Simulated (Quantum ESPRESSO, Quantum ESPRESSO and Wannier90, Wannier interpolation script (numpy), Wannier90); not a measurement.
**GaCo: Hall response under strain**

How sensitive is the Hall response of GaCo to the lattice?

Main program and level: Quantum ESPRESSO and Wannier90; PBE, plane waves, spinors with spin–orbit coupling; Wannier interpolation.

### Step 1. The structure

The structure is cubic, space group Pm-3m (No. 221). The conventional cell has a = 2.878 Å, b = 2.878 Å, c = 2.878 Å, α = 90.00°, β = 90.00°, γ = 90.00°. Nearest to Ga lie 8 Co at 2.49 Å. Nearest to Co lie 8 Ga at 2.49 Å. Farther neighbours are not listed.

The cell is taken from the Crystallography Open Database. 

### Step 2. Self-consistent run, Quantum ESPRESSO

Anomalous and spin Hall currents need spin–orbit coupling here, so the states are spinors from the start. The run fixes the density and the energy scale for the windows of the Wannier step. With the coupling on, the direction of the moments lowers the symmetry and decides which components may be finite.

Starting order: parallel moments, majority spin along (0.00, 0.00, 1.00).

File scf.in:

```
&control
  calculation = 'scf', prefix = 'w', outdir = './tmp', pseudo_dir = './pseudo'
/
&system
  ibrav = 0, nat = 2, ntyp = 2
  ecutwfc = 82
  occupations = 'smearing', smearing = 'fd', degauss = 0.003675
  nbnd = 47
  noncolin = .true., lspinorb = .true.
  starting_magnetization(2) = 0.176, angle1(2) = 0.0000, angle2(2) = 0.0000
/
&electrons
  conv_thr = 1e-09, mixing_beta = 0.4, mixing_mode = 'plain', electron_maxstep = 100
/
CELL_PARAMETERS angstrom
 2.87800000 0.00000000 0.00000000
 0.00000000 2.87800000 0.00000000
 0.00000000 0.00000000 2.87800000
ATOMIC_SPECIES
 Ga 1.0 Ga.upf
 Co 1.0 Co.upf
ATOMIC_POSITIONS crystal
 Ga 0.50000000 0.50000000 0.50000000
 Co 0.00000000 0.00000000 0.00000000
K_POINTS automatic
 7 7 7 0 0 0
```

Started as:

```bash
OMP_NUM_THREADS=1 mpirun -n 4 pw.x -nk 4 -in scf.in > scf.out
```

Log:

```text
[excerpt: banner, timings and solver notes left out]
Program PWSCF v.7.5 starts
     bravais-lattice index     =            0
     lattice parameter (alat)  =       5.4386  a.u.
     unit-cell volume          =     160.8677 (a.u.)^3
     number of atoms/cell      =            2
     number of atomic types    =            2
     number of electrons       =        30.00
     number of Kohn-Sham states=           47
[...]
Called by *egterg:
     Called by h_psi:
                                        0.00s GPU  (     611 calls)
     General routines
     Parallel routines
=------------------------------------------------------------------------------=
   JOB DONE.
=------------------------------------------------------------------------------=
=------------------------------------------------------------------------------=
   JOB DONE.
=------------------------------------------------------------------------------=
[key lines of the parts left out:]
total magnetization       =    -0.00    -0.00     0.13 Bohr mag/cell
!    total energy              =    -458.98795317 Ry
the Fermi energy is    18.0724 ev
convergence has been achieved in  17 iterations
```

It took 41 s on 4 MPI ranks of Arm Neoverse V1, shared host; 2.7 min of CPU time.

Numbers from this step:

| Property | Result |
| --- | --- |
| Fermi energy | 18.07 eV |
| magnetization | 0, 0, 0.13 μB |
| absolute magnetization | 0.15 μB |

The largest moment falls to 0.14 μB, under the 0.15 μB that was set as the limit, so the next steps treat the state as non-magnetic and average over time reversal.

### Step 3. States on the Wannier mesh

This interface needs every point of a uniform mesh, without symmetry, and many empty states for the outer window.

File nscf.in:

```
&control
  calculation = 'nscf', prefix = 'w', outdir = './tmp', pseudo_dir = './pseudo', verbosity = 'low'
/
&system
  ibrav = 0, nat = 2, ntyp = 2
  ecutwfc = 82
  occupations = 'smearing', smearing = 'fd', degauss = 0.003675
  nbnd = 72
  noncolin = .true., lspinorb = .true.
  starting_magnetization(2) = 0.176, angle1(2) = 0.0000, angle2(2) = 0.0000
  nosym = .true., noinv = .true.
/
&electrons
  conv_thr = 1e-09, mixing_beta = 0.4, mixing_mode = 'plain', electron_maxstep = 100, diago_full_acc = .true.
/
CELL_PARAMETERS angstrom
 2.87800000 0.00000000 0.00000000
 0.00000000 2.87800000 0.00000000
 0.00000000 0.00000000 2.87800000
ATOMIC_SPECIES
 Ga 1.0 Ga.upf
 Co 1.0 Co.upf
ATOMIC_POSITIONS crystal
 Ga 0.50000000 0.50000000 0.50000000
 Co 0.00000000 0.00000000 0.00000000
K_POINTS crystal
125
 0.0000000000 0.0000000000 0.0000000000 0.00800000
 0.0000000000 0.0000000000 0.2000000000 0.00800000
 0.0000000000 0.0000000000 0.4000000000 0.00800000
 ... (the rest of the uniform mesh)
```

Started as:

```bash
OMP_NUM_THREADS=1 mpirun -n 4 pw.x -nk 4 -in nscf.in > nscf.out
```

Log:

```text
[excerpt: banner, timings and solver notes left out]
[banner, memory and clock lines left out]
     bravais-lattice index     =            0
     lattice parameter (alat)  =       5.4386  a.u.
     unit-cell volume          =     160.8677 (a.u.)^3
     number of atoms/cell      =            2
     number of atomic types    =            2
     number of electrons       =        30.00
     number of Kohn-Sham states=           72
     kinetic-energy cutoff     =      82.0000  Ry
     charge density cutoff     =     328.0000  Ry
[...]
new r_m :   0.3572 (alat units)  1.9429 (a.u.) for type    2
     The potential is recalculated from file :
     ./tmp/w.save/charge-density
     Starting wfcs are   38 randomized atomic wfcs +   34 random wfcs
     Band Structure Calculation
     End of band structure calculation
     Number of k-points >= 100: set verbosity='high' to print the bands.
     the Fermi energy is    18.0666 ev
     (compare with:    18.0724 eV, computed in scf)
     XML data file, pseudopotentials, collected wavefunctions
                                        0.00s GPU  (    1183 calls)
                                        0.00s GPU  (    1183 calls)
```

The job ended after 1.7 min (4 MPI ranks; 6.9 min of CPU time).

### Step 4. Overlaps, projections and spin matrices

Overlaps between neighbouring points give spreads and the position operator; the spin matrices serve the spin current.

File pw2wan.in:

```
&inputpp
  outdir = './tmp', prefix = 'w', seedname = 'w'
  write_mmn = .true., write_amn = .true., write_spn = .true., spn_formatted = .true.
/
```

Started as:

```bash
OMP_NUM_THREADS=1 mpirun -n 4 pw2wannier90.x -in pw2wan.in > pw2wannier90.out
```

Log:

```text
[excerpt: banner, timings and solver notes left out]
[banner, memory and clock lines left out]
     Reading nscf_save data
     ./tmp/w.save/
     IMPORTANT: XC functional enforced from input :
     Exchange-correlation= PBE
                           (   1   4   3   4   0   0   0)
     Any further DFT definition will be discarded
     Please, verify this is what you really want
     Reading collected, re-writing distributed wavefunctions
      Spin CASE ( non-collinear )
  Wannier mode is: standalone
  -----------------
  *** Reading nnkp
  -----------------
[...]
0.500000    0.500000    0.500000  1  1  1    1.000000
[... cut ...]
  *** Compute  A projections
  Number of local k points =      125
  AMN calculated
  ---------------
  *** Compute  M
  ---------------
  Number of local k points =      125
  MMN calculated
  ------------------
  *** Compute  Spin
  ------------------
  Number of local k points =      125
  SPIN calculated
  *** Orbital terms are not computed
  *** SHC terms are not computed
  ----------------
  *** Write bands
  ----------------
  *** Plot info is not printed
  *** Parity info is not printed
  ------------
  *** Stop pp
  ------------
     Internal routines:
     Internal routines:
```

It took 26 s on 4 MPI ranks.

### Step 5. Wannier90

The subspace is chosen for smoothness across the zone with the frozen states kept; with no localisation steps the functions are the projections of the trial orbitals on that subspace.

File w.win:

```
num_wann = 26
num_bands = 54
exclude_bands = 1-18
dis_win_max = 58.32
dis_froz_max = 21.07
dis_num_iter = 100
dis_conv_tol = 1e-7
dis_mix_ratio = 0.8
num_iter = 0
conv_tol = 1e-6
conv_window = 4
num_print_cycles = 50
guiding_centres = true
spinors = true
spn_formatted = true
write_u_matrices = true
begin projections
f=0.500000,0.500000,0.500000:s;p
f=0.000000,0.000000,0.000000:s;p;d
end projections
begin unit_cell_cart
ang
 2.87800000 0.00000000 0.00000000
 0.00000000 2.87800000 0.00000000
 0.00000000 0.00000000 2.87800000
end unit_cell_cart
begin atoms_frac
Ga 0.50000000 0.50000000 0.50000000
Co 0.00000000 0.00000000 0.00000000
end atoms_frac
mp_grid = 5 5 5
begin kpoints
 0.0000000000 0.0000000000 0.0000000000
 0.0000000000 0.0000000000 0.2000000000
 0.0000000000 0.0000000000 0.4000000000
 ... (the rest of the uniform mesh)
end kpoints
```

Started as:

```bash
OMP_NUM_THREADS=1 mpirun -n 4 wannier90.x w > wannier90.out
```

Log:

```text
[excerpt: banners, tables of k-points and intermediate centres left out]
                                    SYSTEM
                                    ------
                              Lattice Vectors (Ang)
                    a_1     2.878000   0.000000   0.000000
                    a_2     0.000000   2.878000   0.000000
                    a_3     0.000000   0.000000   2.878000
                   Unit Cell Volume:      23.83814  (Ang^3)
                        Reciprocal-Space Vectors (Ang^-1)
                    b_1     2.183178   0.000000   0.000000
[...]
 All done: wannier90 exiting
```

Numbers from this step:

- gauge-invariant spread: 17.83 Å²
- diagonal spread: 9.49e-5 Å²
- off-diagonal spread: 13.56 Å²
- total spread: 31.40 Å²

### Step 6. Berry-phase sums

Now the model is summed over the zone. Several meshes show the convergence; the finer ones use the symmetry of the state to skip equivalent points.

A script takes Wannier90's subspace and gauge as they are, with no iterations of its own, and reads the exact spin matrices. Pairs of states closer than 0.02 eV are damped in the spin and orbital sums (the key broadening serves the optics alone). Meshes are rounded to multiples of the Wannier mesh, and the results are averaged over the point group, which imposes its zeros and equalities. The key l_leaves_out drops the listed p shells from the orbital operator. Vectors are given as (σ_yz, σ_zx, σ_xy). The axis is that of the majority spin, which the programs print as a positive magnetization (up less down electrons); the magnetic moment of electrons points against their spin, so papers that count along it give the other sign.

File berry.in:

```
seed = w
model = wannier90
reduce_mesh = true
fermi_energy = 18.07238
temperature = 200
threads = 4
electrons = 12
meshes = 35 35 35  75 75 75  110 110 110
outer_window = 5.75 58.32
frozen_window = 5.75 21.07
l_leaves_out = 4  # p shells of the metals
broadening = 0.2
```

Started as:

```bash
python berry.py berry.in
```

Log:

```text
Wannier interpolation of Berry-phase quantities

 bands 54, functions 26, k-points 125 (5 5 5), neighbours 6
 states in the outer window: 46 to 52; frozen: 12 to 16
 subspace: Omega_I = 17.8342 A^2 [...]; least singular value of the projections 3.60e-01; [...]; share on the trial orbitals 0.9694
 total spread 31.3971 A^2
   n      centre (A)                     spread (A^2)
   1    1.4390    1.4390    1.4390     1.5566
   2    1.4390    1.4390    1.4390     1.5561
   3    1.4390    1.4390    1.4390     1.4570
   4    1.4390    1.4390    1.4390     1.4569
   5    1.4390    1.4390    1.4390     1.4570
   6    1.4390    1.4390    1.4390     1.4570
[...]
sums are averaged over 96 operations of the point group (48 with time reversal)
 Fermi level of the model for 12 electrons at 200 K: 18.0577 eV (-15 meV from the typed one)
 model ready after 5 s

 anomalous Hall conductivity at the Fermi level (S/cm)
   mesh            T = 0: yz          zx          xy    |  T: yz          zx          xy       seconds   points summed
   35   35   35          0.0         0.0         0.0  |         0.0         0.0         0.0      16.4     42875
   75   75   75          0.0         0.0         0.0  |         0.0         0.0         0.0       5.7     15000
  110  110  110          0.0         0.0         0.0  |         0.0         0.0         0.0      16.5     45500
 mesh 35 35 35: spin Hall z:xy x:yz y:zx     125.8     125.8     125.8; orbital     964.9     964.9     964.9; Nernst   0.000   0.000   0.000
 mesh 75 75 75: spin Hall z:xy x:yz y:zx     125.8     125.8     125.8; orbital     966.9     966.9     966.9; Nernst   0.000   0.000   0.000
 mesh 110 110 110: spin Hall z:xy x:yz y:zx     121.0     121.0     121.0; orbital     967.5     967.5     967.5; Nernst   0.000   0.000   0.000
 largest part removed by the averaging on the shifted mesh 35 35 35 (noise of model and mesh): ahc 20, shc 35, ohc 13

 at the Fermi level, T = 200 K: states below 12.000, density of states 1.463 /eV a cell
[...]
plasma energies xx yy zz (eV):    4.061    4.061    4.061
[...]
spin Hall conductivity ((hbar/e) S/cm); rows current, columns field
   x         0.0        0.0        0.0
             0.0        0.0      121.0
             0.0     -121.0        0.0
   y         0.0        0.0     -121.0
             0.0        0.0        0.0
           121.0        0.0        0.0
   z         0.0      121.0        0.0
          -121.0        0.0        0.0
             0.0        0.0        0.0
 orbital (atom-centred) Hall conductivity ((hbar/e) S/cm); rows current, columns field
   x         0.0        0.0        0.0
             0.0        0.0      967.5
             0.0     -967.5        0.0
   y         0.0        0.0     -967.5
             0.0        0.0        0.0
           967.5        0.0        0.0
   z         0.0      967.5        0.0
          -967.5        0.0        0.0
             0.0        0.0        0.0
[...]
done after 44 s
```

It took 44 s on 4 threads; peak memory 0.4 GiB.

The model could not be held against a path, so its sums are not taken as properties.

Numbers from this step:

- least singular value of the projections: 0.3603

[end of part 1 of 2]

[Logs and program files are shortened in this print: banners, set-up blocks, solver, clock and traceback lines can be left out without a mark of their own.]

[Logs are printed without paths, hosts, clocks, repeated set-up lines and the standing remarks that a program may print on its own settings, such as how far it seeks lower states.]

[Hosts, paths, dates, database ids (printed as entryN), source tags and the programs' standing remarks are cut or masked in the printed files.]

[Where a cell is said to come from a database of computed structures, the database is the Materials Project.]

[Lattice constants of own cells that a recipe calls measured were typed without a cited source.]
